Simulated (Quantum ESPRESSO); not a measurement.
# Monolayer SrPb2N2: surface electronic structure, part 4 of 10

How far below the vacuum do the levels of monolayer SrPb2N2 lie, and where along the normal do they sit?

Quantum ESPRESSO 7.5; DFT, PBEsol, plane waves, ultrasoft GBRV pseudopotentials, scalar-relativistic (the session's first sound run).

So far. Step 2 (The crystal that the slab is cut from): At this level the gap is 0.32 eV on the k-mesh of the self-consistent run, which can miss the band edges.

**6. Projected DOS and spectra**

projwfc.x splits the states by atom and shell, which the spectra need, since each shell has its own cross section.

The input, projwfc.in:

```
&projwfc
  prefix = 'pes'
  outdir = './tmp'
  filpdos = 'pes'
  ngauss = 0
  degauss = 0.00882
  DeltaE = 0.05
  Emin = -26.99
  Emax = 15.01
/
```

The run is started by

```
$ OMP_NUM_THREADS=1 mpirun -n 4 projwfc.x -in projwfc.in > projwfc.out
```

Log:

```text
[banner, memory and clock lines left out]
Program PROJWFC v.7.5 starts

          URL

     ./tmp/pes.save/

     IMPORTANT: XC functional enforced from input :
     Exchange-correlation= PBESOL
                           (   1   4  10   8   0   0   0)
     Any further DFT definition will be discarded
     Please, verify this is what you really want

     Check: negative core charge=   -0.000006

     negative rho (up, down):  9.853E-02 0.000E+00

     Gaussian broadening (read from input): ngauss,degauss=   0    0.008820

     Calling projwave ....
     one sub-group per band group will be used

     linear algebra parallelized on   4 procs

  Problem Sizes
  natomwfc =           39
  nx       =           20
  nbnd     =           32
  nkstot   =           19
  npwx     =         1627
  nkb      =           70

     Atomic states used for projection
     (read from pseudopotential files):

     state #   1: atom   1 (Pb ), wfc  1 (l=2 m= 1)
     state #   2: atom   1 (Pb ), wfc  1 (l=2 m= 2)
     state #   3: atom   1 (Pb ), wfc  1 (l=2 m= 3)
     state #   4: atom   1 (Pb ), wfc  1 (l=2 m= 4)
     state #   5: atom   1 (Pb ), wfc  1 (l=2 m= 5)
     state #   6: atom   1 (Pb ), wfc  2 (l=0 m= 1)
     state #   7: atom   1 (Pb ), wfc  3 (l=1 m= 1)
     state #   8: atom   1 (Pb ), wfc  3 (l=1 m= 2)
     state #   9: atom   1 (Pb ), wfc  3 (l=1 m= 3)
     state #  10: atom   2 (N  ), wfc  1 (l=0 m= 1)
     state #  11: atom   2 (N  ), wfc  2 (l=1 m= 1)
     state #  12: atom   2 (N  ), wfc  2 (l=1 m= 2)
     state #  13: atom   2 (N  ), wfc  2 (l=1 m= 3)
     state #  14: atom   3 (Sr ), wfc  1 (l=0 m= 1)
     state #  15: atom   3 (Sr ), wfc  2 (l=1 m= 1)
     state #  16: atom   3 (Sr ), wfc  2 (l=1 m= 2)
     state #  17: atom   3 (Sr ), wfc  2 (l=1 m= 3)
     state #  18: atom   3 (Sr ), wfc  3 (l=2 m= 1)
     state #  19: atom   3 (Sr ), wfc  3 (l=2 m= 2)
     state #  20: atom   3 (Sr ), wfc  3 (l=2 m= 3)
     state #  21: atom   3 (Sr ), wfc  3 (l=2 m= 4)
     state #  22: atom   3 (Sr ), wfc  3 (l=2 m= 5)
     state #  23: atom   3 (Sr ), wfc  4 (l=0 m= 1)
     state #  24: atom   3 (Sr ), wfc  5 (l=1 m= 1)
     state #  25: atom   3 (Sr ), wfc  5 (l=1 m= 2)
     state #  26: atom   3 (Sr ), wfc  5 (l=1 m= 3)
     state #  27: atom   4 (N  ), wfc  1 (l=0 m= 1)
     state #  28: atom   4 (N  ), wfc  2 (l=1 m= 1)
     state #  29: atom   4 (N  ), wfc  2 (l=1 m= 2)
     state #  30: atom   4 (N  ), wfc  2 (l=1 m= 3)
     state #  31: atom   5 (Pb ), wfc  1 (l=2 m= 1)
     state #  32: atom   5 (Pb ), wfc  1 (l=2 m= 2)
     state #  33: atom   5 (Pb ), wfc  1 (l=2 m= 3)
     state #  34: atom   5 (Pb ), wfc  1 (l=2 m= 4)
     state #  35: atom   5 (Pb ), wfc  1 (l=2 m= 5)
     state #  36: atom   5 (Pb ), wfc  2 (l=0 m= 1)
     state #  37: atom   5 (Pb ), wfc  3 (l=1 m= 1)
     state #  38: atom   5 (Pb ), wfc  3 (l=1 m= 2)
     state #  39: atom   5 (Pb ), wfc  3 (l=1 m= 3)

 k =   0.0000000000  0.0000000000  0.0000000000
==== e(   1) =   -31.25973 eV ====
     psi = 0.899*[#  14]+0.043*[#  18]+0.035*[#  23]+0.008*[#   7]+0.008*[#  37]
          +0.003*[#  11]+0.003*[#  28]
    |psi|^2 = 1.000
==== e(   2) =   -14.35058 eV ====
     psi = 0.657*[#  15]+0.133*[#  24]+0.072*[#  10]+0.072*[#  27]+0.019*[#   7]
          +0.019*[#  37]+0.012*[#   6]+0.012*[#  36]+0.001*[#  11]+0.001*[#  28]

    |psi|^2 = 1.000
==== e(   3) =   -14.02616 eV ====
     psi = 0.487*[#   1]+0.487*[#  31]+0.004*[#   6]+0.004*[#  36]+0.003*[#  10]
          +0.003*[#  18]+0.003*[#  27]+0.003*[#  11]+0.003*[#  28]+0.002*[#  23]

    |psi|^2 = 1.000
==== e(   4) =   -14.02599 eV ====
     psi = 0.489*[#   1]+0.489*[#  31]+0.006*[#  24]+0.003*[#  11]+0.003*[#  28]
          +0.002*[#   6]+0.002*[#  36]+0.002*[#  10]+0.002*[#  27]+0.001*[#  15]

    |psi|^2 = 1.000
==== e(   5) =   -14.02347 eV ====
     psi = 0.246*[#   4]+0.246*[#   5]+0.246*[#  34]+0.246*[#  35]+0.002*[#   2]
          +0.002*[#   3]+0.002*[#  32]+0.002*[#  33]+0.002*[#  12]+0.002*[#  13]
          +0.002*[#  29]+0.002*[#  30]+0.001*[#  16]+0.001*[#  17]
    |psi|^2 = 1.000
==== e(   6) =   -14.02347 eV ====
     psi = 0.246*[#   4]+0.246*[#   5]+0.246*[#  34]+0.246*[#  35]+0.002*[#   2]
          +0.002*[#   3]+0.002*[#  32]+0.002*[#  33]+0.002*[#  12]+0.002*[#  13]
          +0.002*[#  29]+0.002*[#  30]+0.001*[#  16]+0.001*[#  17]
    |psi|^2 = 1.000
==== e(   7) =   -14.02112 eV ====
     psi = 0.246*[#   4]+0.246*[#   5]+0.246*[#  34]+0.246*[#  35]+0.002*[#   2]
          +0.002*[#   3]+0.002*[#  32]+0.002*[#  33]+0.002*[#  12]+0.002*[#  13]
          +0.002*[#  29]+0.002*[#  30]
    |psi|^2 = 1.000
==== e(   8) =   -14.02112 eV ====
     psi = 0.246*[#   4]+0.246*[#   5]+0.246*[#  34]+0.246*[#  35]+0.002*[#   2]
          +0.002*[#   3]+0.002*[#  32]+0.002*[#  33]+0.002*[#  12]+0.002*[#  13]
          +0.002*[#  29]+0.002*[#  30]
    |psi|^2 = 1.000
==== e(   9) =   -13.82505 eV ====
     psi = 0.247*[#   2]+0.247*[#   3]+0.247*[#  32]+0.247*[#  33]+0.002*[#   4]
          +0.002*[#   5]+0.002*[#  34]+0.002*[#  35]+0.002*[#  16]+0.002*[#  17]

    |psi|^2 = 1.000
==== e(  10) =   -13.82505 eV ====
     psi = 0.247*[#   2]+0.247*[#   3]+0.247*[#  32]+0.247*[#  33]+0.002*[#   4]
          +0.002*[#   5]+0.002*[#  34]+0.002*[#  35]+0.002*[#  16]+0.002*[#  17]

    |psi|^2 = 1.000
==== e(  11) =   -13.82282 eV ====
     psi = 0.247*[#   2]+0.247*[#   3]+0.247*[#  32]+0.247*[#  33]+0.003*[#   4]
          +0.003*[#   5]+0.003*[#  34]+0.003*[#  35]
    |psi|^2 = 1.000
==== e(  12) =   -13.82282 eV ====
     psi = 0.247*[#   2]+0.247*[#   3]+0.247*[#  32]+0.247*[#  33]+0.003*[#   4]
          +0.003*[#   5]+0.003*[#  34]+0.003*[#  35]
    |psi|^2 = 1.000
==== e(  13) =   -12.92743 eV ====
     psi = 0.483*[#  16]+0.483*[#  17]+0.012*[#  25]+0.012*[#  26]+0.001*[#  12]
          +0.001*[#  13]+0.001*[#  29]+0.001*[#  30]
    |psi|^2 = 1.000
==== e(  14) =   -12.92743 eV ====
     psi = 0.483*[#  16]+0.483*[#  17]+0.012*[#  25]+0.012*[#  26]+0.001*[#  12]
          +0.001*[#  13]+0.001*[#  29]+0.001*[#  30]
    |psi|^2 = 1.000
==== e(  15) =   -11.93370 eV ====
     psi = 0.252*[#  23]+0.241*[#  10]+0.241*[#  27]+0.083*[#   6]+0.083*[#  36]
          +0.019*[#   7]+0.019*[#  37]+0.017*[#  18]+0.016*[#  14]+0.009*[#   1]
          +0.009*[#  31]+0.005*[#  11]+0.005*[#  28]
    |psi|^2 = 0.999
==== e(  16) =   -10.72148 eV ====
     psi = 0.304*[#  15]+0.218*[#  24]+0.157*[#  10]+0.157*[#  27]+0.057*[#   6]
          +0.057*[#  36]+0.014*[#  11]+0.014*[#  28]+0.008*[#   1]+0.008*[#  31]
          +0.003*[#   7]+0.003*[#  37]
    |psi|^2 = 0.999
[...]
+0.055*[#   7]+0.055*[#  37]+0.052*[#  11]+0.052*[#  28]+0.015*[#  14]
[...]
+0.009*[#  36]+0.002*[#  10]+0.002*[#  27]
[...]
+0.002*[#  37]
[...]
+0.009*[#  29]+0.009*[#  30]
[...]
+0.009*[#  29]+0.009*[#  30]
[...]
k =   0.0000000000  0.0962250447  0.0000000000
[...]
+0.007*[#   7]+0.007*[#  37]+0.003*[#  11]+0.003*[#  28]
[...]
+0.001*[#  38]+0.001*[#  39]
[...]
+0.001*[#  28]+0.001*[#  29]+0.001*[#  30]
[...]
+0.001*[#  32]+0.001*[#  33]
[...]
+0.002*[#  29]+0.002*[#  30]+0.001*[#  16]+0.001*[#  17]
[...]
+0.002*[#  29]+0.002*[#  30]
[...]
+0.002*[#  36]+0.001*[#  16]+0.001*[#  17]
[...]
+0.001*[#  27]
[...]
+0.002*[#  10]+0.002*[#  27]+0.001*[#  23]
[...]
+0.003*[#   5]+0.003*[#  34]+0.003*[#  35]
[...]
+0.002*[#   4]+0.002*[#   5]+0.002*[#  34]+0.002*[#  35]
[...]
+0.002*[#  14]
[...]
+0.001*[#  13]+0.001*[#  29]+0.001*[#  30]
[...]
+0.002*[#   9]+0.002*[#  38]+0.002*[#  39]
[...]
+0.002*[#  31]+0.002*[#  16]+0.002*[#  17]
[...]
+0.001*[#   1]+0.001*[#  31]
[...]
+0.001*[#   9]+0.001*[#  38]+0.001*[#  39]
[...]
+0.001*[#  35]
[...]
+0.002*[#  20]+0.002*[#  16]+0.002*[#  17]+0.001*[#  23]
[...]
+0.002*[#  38]+0.002*[#  39]
[...]
+0.002*[#  29]+0.002*[#  30]
[...]
+0.002*[#  24]
[...]
+0.002*[#  25]+0.002*[#  26]+0.002*[#   6]+0.002*[#  36]
[...]
+0.011*[#  29]+0.011*[#  30]
[...]
k =   0.0000000000  0.1924500894  0.0000000000
[...]
+0.002*[#  23]
[...]
+0.003*[#  38]+0.003*[#  39]+0.002*[#  16]+0.002*[#  17]
[...]
+0.001*[#  26]+0.001*[#  37]
[...]
+0.001*[#  18]
[...]
+0.002*[#  15]+0.001*[#  10]+0.002*[#  24]+0.001*[#  27]
[...]
+0.002*[#  16]+0.002*[#  17]+0.002*[#  29]+0.002*[#  30]
[...]
+0.002*[#  35]
[...]
+0.001*[#  35]
[...]
+0.001*[#  32]+0.001*[#  33]+0.001*[#  34]+0.001*[#  35]
[...]
+0.001*[#  26]
[...]
+0.007*[#  37]+0.004*[#  10]+0.004*[#  27]+0.003*[#  14]
[...]
+0.002*[#  30]+0.001*[#   6]+0.001*[#  36]+0.001*[#  24]
[...]
+0.002*[#  22]
[...]
+0.002*[#  24]+0.001*[#   7]+0.001*[#  37]+0.001*[#  15]
[...]
k =   0.0000000000  0.2886751340  0.0000000000
[...]
+0.002*[#   1]+0.002*[#  31]+0.001*[#  25]+0.001*[#  26]
[...]
+0.001*[#   7]+0.001*[#  19]+0.001*[#  20]+0.001*[#  37]
[...]
k =   0.0000000000  0.3849001787  0.0000000000
[...]
k =   0.0000000000  0.4811252234  0.0000000000
[...]
k =   0.0000000000 -0.5773502681  0.0000000000
[...]
k =   0.0833333333  0.1443375670  0.0000000000
[...]
k =   0.0833333333  0.2405626117  0.0000000000
[...]
+0.001*[#  28]+0.001*[#  38]+0.001*[#  39]
[...]
+0.007*[#  32]+0.007*[#  33]+0.004*[#  15]+0.001*[# 
[... cut ...]
[...]
+0.006*[#  22]+0.002*[#  23]
[...]
+0.004*[#  20]+0.002*[#  18]+0.002*[#  23]+0.001*[#  14]
[...]
+0.001*[#   2]+0.001*[#   3]+0.001*[#  32]+0.001*[#  33]
[...]
+0.002*[#  10]+0.002*[#  27]+0.001*[#  18]
[...]
+0.002*[#  23]+0.002*[#  18]+0.001*[#  14]
[...]
+0.002*[#  26]+0.001*[#  10]+0.001*[#  27]
[...]
+0.003*[#  28]+0.002*[#  23]+0.001*[#  25]+0.001*[#  26]
[...]
+0.001*[#  16]+0.001*[#  17]
[...]
+0.003*[#  22]+0.003*[#  24]+0.002*[#  18]
[...]
+0.004*[#  27]+0.004*[#   6]+0.004*[#  36]+0.001*[#  14]
[...]
k =   0.1666666667  0.2886751340  0.0000000000
[...]
+0.001*[#  25]+0.001*[#  26]
[...]
+0.002*[#  15]
[...]
+0.001*[#  18]
[...]
+0.001*[#  29]+0.001*[#  30]
[...]
+0.005*[#  16]+0.005*[#  17]+0.001*[#  23]
[...]
+0.001*[#  14]
[...]
+0.001*[#  35]
[...]
+0.003*[#  17]
[...]
+0.004*[#  17]+0.001*[#  23]+0.001*[#  25]+0.001*[#  26]
[...]
+0.001*[#  35]
[...]
+0.001*[#  36]+0.001*[#   1]+0.001*[#  31]
[...]
+0.001*[#  32]+0.001*[#  33]+0.001*[#   7]+0.001*[#  37]
[...]
+0.001*[#  32]+0.001*[#  33]
[...]
+0.003*[#  14]
[...]
+0.003*[#  17]+0.002*[#  15]+0.002*[#  25]+0.002*[#  26]
[...]
+0.001*[#  25]+0.001*[#  26]
    |psi|^2 = 0.972
==== e(  26) =     5.37065 eV ====
     psi = 0.088*[#   7]+0.088*[#  37]+0.085*[#  12]+0.085*[#  13]+0.085*[#  29]
[...]
+0.001*[#  27]
    |psi|^2 = 0.960
==== e(  27) =     6.10781 eV ====
     psi = 0.108*[#   7]+0.108*[#  37]+0.075*[#   8]+0.075*[#   9]+0.075*[#  38]
[...]
+0.005*[#  22]+0.002*[#  24]+0.002*[#  25]+0.002*[#  26]
    |psi|^2 = 0.936
==== e(  28) =     6.14130 eV ====
     psi = 0.158*[#   7]+0.158*[#  37]+0.063*[#  10]+0.063*[#  27]+0.048*[#   8]
[...]
|psi|^2 = 0.911
==== e(  29) =     6.47605 eV ====
     psi = 0.242*[#  21]+0.242*[#  22]+0.055*[#  19]+0.055*[#  20]+0.047*[#   7]
[...]
|psi|^2 = 0.814
==== e(  30) =     6.62157 eV ====
     psi = 0.414*[#  18]+0.054*[#  21]+0.054*[#  22]+0.049*[#   8]+0.049*[#   9]
[...]
+0.011*[#  25]+0.011*[#  26]+0.004*[#  16]+0.004*[#  17]+0.004*[#   6]
          +0.004*[#  36]+0.002*[#  12]+0.002*[#  13]+0.002*[#  29]+0.002*[#  30]

    |psi|^2 = 0.932
==== e(  31) =     7.46595 eV ====
     psi = 0.036*[#  18]+0.007*[#  19]+0.007*[#  20]+0.007*[#   8]+0.007*[#   9]
          +0.007*[#  38]+0.007*[#  39]+0.004*[#  10]+0.004*[#  27]+0.004*[#   7]
          +0.004*[#  37]+0.003*[#  23]+0.002*[#  25]+0.002*[#  26]+0.002*[#  12]
          +0.002*[#  13]+0.002*[#  29]+0.002*[#  30]
    |psi|^2 = 0.108
==== e(  32) =     8.06999 eV ====
     psi = 0.129*[#  18]+0.124*[#   8]+0.124*[#   9]+0.124*[#  38]+0.124*[#  39]
          +0.026*[#  19]+0.026*[#  20]+0.013*[#  12]+0.013*[#  13]+0.013*[#  29]
          +0.013*[#  30]+0.011*[#  23]+0.009*[#  11]+0.009*[#  28]+0.006*[#  21]
          +0.006*[#  22]+0.005*[#   7]+0.005*[#  37]+0.004*[#   6]+0.004*[#  36]
          +0.003*[#  10]+0.003*[#  27]
    |psi|^2 = 0.796

 k =   0.1666666667  0.3849001787  0.0000000000
==== e(   1) =   -31.14520 eV ====
     psi = 0.841*[#  14]+0.046*[#  25]+0.046*[#  26]+0.033*[#  23]+0.012*[#  21]
          +0.012*[#  22]+0.001*[#   7]+0.001*[#  12]+0.001*[#  13]+0.001*[#  29]
          +0.001*[#  30]+0.001*[#  37]
    |psi|^2
```

The job ended after 1.4 s (4 MPI ranks of Arm Neoverse V1, shared host).

Numbers from this step:

* zero of energy: valence-band maximum
* gap from the DOS mesh: 1.621 eV
* share of occupied states in no projected shell: 0.0019 of the occupied states in the window

The DOS has structure finer than the step of the table below, so its rows give means over 1 eV, whole bins alone (the curve runs from -18.3 to 5.52 eV). Peaks (eV: height): total -15.7: 48.7, -6.9: 12.7, -0.7: 7.04, 4.8: 7.25; N 2p -2.7: 2.34, -2.1: 2.29, -1.7: 3.54, -0.7: 3.77; Pb 6p -2.7: 1.56, -0.7: 1.63, 3.0: 1.83, 4.9: 2.36; Pb 6s -6.9: 7.16; N 2s -16.2: 1.02, -12.0: 1.90, -11.4: 1.69, -6.9: 1.61.

Table of DOS by E, zero at the valence-band maximum; means over each step; 7 of 10 lines; values in states/eV/cell:

```tsv
E (eV)	total	N 2p	Pb 6p	Pb 6s	N 2s	Sr 4d	Sr 5p
-17	0.168	3.4e-4	0.00312	4.4e-4	0.0204	0.00219	0.00613
-16	20.3	0.120	0.0899	0.0237	0.367	0.117	0.0770
-15	5.50	0.0550	0.0311	0.00798	0.0370	0.0503	0.0656
-14	0.0758	0.00107	0.00326	0.0112	0.0334	0.00155	0.00241
-13	0.559	0.0115	0.0346	0.0635	0.231	0.0166	0.125
-12	2.71	0.0316	0.202	0.141	1.39	0.251	0.472
-11	0.658	0.00594	0.0559	0.0122	0.403	0.0236	0.103
-10	0	0	0	0	0	0	0
-9	0	0	0	0	0	0	0
-8	0	8.9e-6	0	2.5e-5	0	6.4e-6	0
-7	3.99	0.639	0.198	2.24	0.495	0.231	0.150
-6	0.00627	7.9e-4	4.3e-4	0.00321	0.00129	3.1e-4	1.7e-4
-5	0	0	0	0	0	0	0
-4	0.00188	9.5e-4	6.5e-4	0	0	1.9e-4	0
-3	2.31	1.17	0.799	0.0673	0.0294	0.134	0.0501
-2	3.33	2.10	0.790	0.0573	0.0296	0.177	0.0769
-1	4.67	2.86	0.915	0.371	0.0140	0.354	0.0623
0	1.68	1.07	0.354	0.130	0.00292	0.0572	0.0464
1	0.00177	1.5e-5	0.00119	4.1e-5	3.9e-4	4.0e-6	0
2	1.26	0.332	0.587	0.0373	0.129	0.0640	0.0426
3	2.81	0.726	1.32	0.195	0.154	0.219	0.0404
4	2.39	0.383	0.758	0.0589	0.106	0.739	0.0379
5	4.50	0.605	1.60	0.110	0.136	0.939	0.0582
```

Sums over each group's atoms; a table of it gives point samples, which can step over narrow peaks. The DOS of the group by E, zero at the valence-band maximum; 7 of 14 lines; values in states/eV:

```tsv
E (eV)	layer 2: N 2p	other layers: N 2p	layer 1: Pb 6p	other layers: Pb 6p	layer 1: Pb 6s	other layers: Pb 6s	layer 2: N 2s
-18	0	0	0	0	0	0	0
-16	0.0543	0.0543	0.0444	0.0444	0.0152	0.0152	0.193
-14	4.6e-5	4.6e-5	1.6e-4	1.6e-4	6.6e-4	6.6e-4	0.00192
-12	0.0151	0.0151	0.132	0.132	0.0742	0.0742	0.900
-10	0	0	0	0	0	0	0
-8	0	0	0	0	0	0	0
-6	0	0	0	0	0	0	0
-4	0	0	0	0	0	0	0
-2	1.02	1.02	0.382	0.382	0.0271	0.0271	0.0108
0	0.342	0.342	0.0809	0.0809	0.0126	0.0126	6.2e-4
2	0.107	0.107	0.200	0.200	0.00828	0.00828	0.0550
4	0.209	0.209	0.376	0.376	0.0252	0.0252	0.0565
```

Simulated valence spectra by photon energy, shown to 13 eV, since a deeper line would dwarf them at some energies; the 100 % can be that line's tail at the edge; this run's widths, added to any smearing of the DOS itself: Gaussian 0.35 eV, Lorentzian 0.05 eV plus 0.05 an eV of depth. Intensity against binding energy, zero at the valence-band maximum; values in % of the maximum within 13 eV:

```tsv
binding energy (eV)	21.2 eV	100 eV	1486.7 eV	2150 eV	5414.7 eV
-1.0	0.919	1.76	2.23	2.31	1.57
-0.5	2.05	3.01	2.71	2.82	2.02
0.0	27.6	30.3	9.91	10.5	9.62
0.5	90.8	92.6	37.5	40.1	40.3
1.0	86.3	89.7	32.4	33.6	31.6
1.5	87.7	95.5	27.9	28.4	24.5
2.0	61.3	65.8	22.9	23.7	20.8
2.5	57.5	58.9	26.0	27.6	25.3
3.0	40.8	40.9	21.5	22.8	21.1
3.5	6.70	8.15	6.77	7.07	5.56
4.0	1.90	3.72	5.11	5.30	3.75
4.5	1.20	3.29	5.43	5.62	3.95
5.0	1.08	3.52	6.28	6.50	4.69
5.5	1.36	4.43	8.01	8.31	6.33
6.0	2.78	7.54	13.1	13.6	11.5
6.5	13.3	28.9	45.9	47.7	45.9
7.0	28.8	53.9	87.9	92.4	92.4
7.5	6.66	14.4	25.5	26.8	24.3
8.0	1.79	7.15	13.8	14.3	10.7
8.5	0.856	6.34	12.7	13.1	8.88
9.0	0.520	6.79	13.7	14.0	9.04
9.5	0.357	8.01	15.9	16.2	10.1
10.0	0.264	10.3	19.5	19.7	12.1
10.5	-	15.4	26.3	26.2	15.7
11.0	-	32.4	45.1	43.5	25.4
11.5	-	66.7	82.3	77.4	44.3
12.0	-	78.0	99.8	94.3	54.7
12.5	-	59.3	89.1	86.5	51.5
```

Maxima picked by a test of local sharpness, so broad peaks and shoulders can be missing; peaks within 0.45 eV of a curve's cut are left out. Valence peaks, by row:

```tsv
photon energy (eV)	binding energy (eV)	height (% of the maximum within 13 eV)	main shell	its share (%)
21.2	6.904	30.92	N 2p	58.02
21.2	2.654	60.86	N 2p	74.17
21.2	1.554	88.17	N 2p	84.12
21.2	0.7045	100	N 2p	77.81
100	15.75	893.1	Pb 5d	97.59
100	11.95	78.46	N 2s	66.88
100	6.854	59.42	N 2s	46.14
100	2.654	61.44	N 2p	87.57
100	1.504	95.99	N 2p	92.33
100	0.7045	100	N 2p	92.73
1487	15.7	2120	Pb 5d	91.88
1487	12	100	Pb 5d	53.61
1487	6.904	95.37	Pb 6s	64.7
1487	2.704	28.41	Pb 6p	52.93
1487	1.604	28.34	Pb 6p	40.06
1487	0.7045	43.65	Pb 6p	37.07
2150	15.7	2222	Pb 5d	93.07
2150	12.05	94.53	Pb 5d	60.55
2150	6.904	100	Pb 6s	70.88
2150	2.704	30.24	Pb 6p	59.66
2150	1.604	28.95	Pb 6p	47.05
2150	0.7045	46.34	Pb 6p	41.9
5415	15.7	1369	Pb 5d	94.38
5415	12.1	55	Pb 5d	65.22
5415	6.904	100	Pb 6s	84.11
5415	2.704	28.08	Pb 6p	71.45
5415	1.604	25.06	Pb 6p	60.45
5415	0.7045	46.43	Pb 6p	46.51
```

The intensity has structure finer than the step of the table below, so its rows give means over 1 eV, whole bins alone (the curve runs from -18.3 to 1.42 eV). Peaks (eV: height): N K -6.9: 20.5, -0.8: 99.8; N K, E along x -6.9: 23.2, -1.4: 123; N K, E along y -6.9: 23.2, -1.4: 123; N K, E along z -2.5: 71.7, -0.4: 135.

Shapes are the site's partial DOS without matrix elements, which overweights lines from ligand s bands. Table of intensity by emission energy less the core level's binding energy, zero at the valence-band maximum; means over each step; values in % of the unpolarised maximum:

```tsv
emission energy less the core level's binding energy (eV)	N K	N K, E along x	N K, E along y	N K, E along z
-17	0.675	0.651	0.651	0.724
-16	2.51	2.49	2.49	2.55
-15	2.02	2.18	2.18	1.71
-14	0.653	0.640	0.640	0.680
-13	0.691	0.423	0.423	1.22
-12	0.945	0.510	0.510	1.81
-11	0.530	0.366	0.366	0.858
-10	0.388	0.381	0.381	0.400
-9	0.624	0.679	0.679	0.513
-8	2.44	2.84	2.84	1.63
-7	15.3	17.5	17.5	10.9
-6	4.12	4.46	4.46	3.43
-5	1.45	1.49	1.49	1.37
-4	3.64	3.54	3.54	3.84
-3	37.4	33.3	33.3	45.6
-2	73.6	78.0	78.0	64.6
-1	96.9	108	108	74.7
0	41.9	25.0	25.0	75.5
```

(Part 4 of 10 ends here.)

[Logs are printed without paths, hosts, clocks, repeated set-up lines and the standing remarks that a program may print on its own settings, such as how far it seeks lower states.]

[Hosts, paths, dates, database ids (printed as entryN), source tags and the programs' standing remarks are cut or masked in the printed files.]

[Maps of the electrostatic potential energy from the unnamed code leave out the sawtooth potential of an applied field or a dipole correction, so their vacuum need not be flat; work functions include it.]
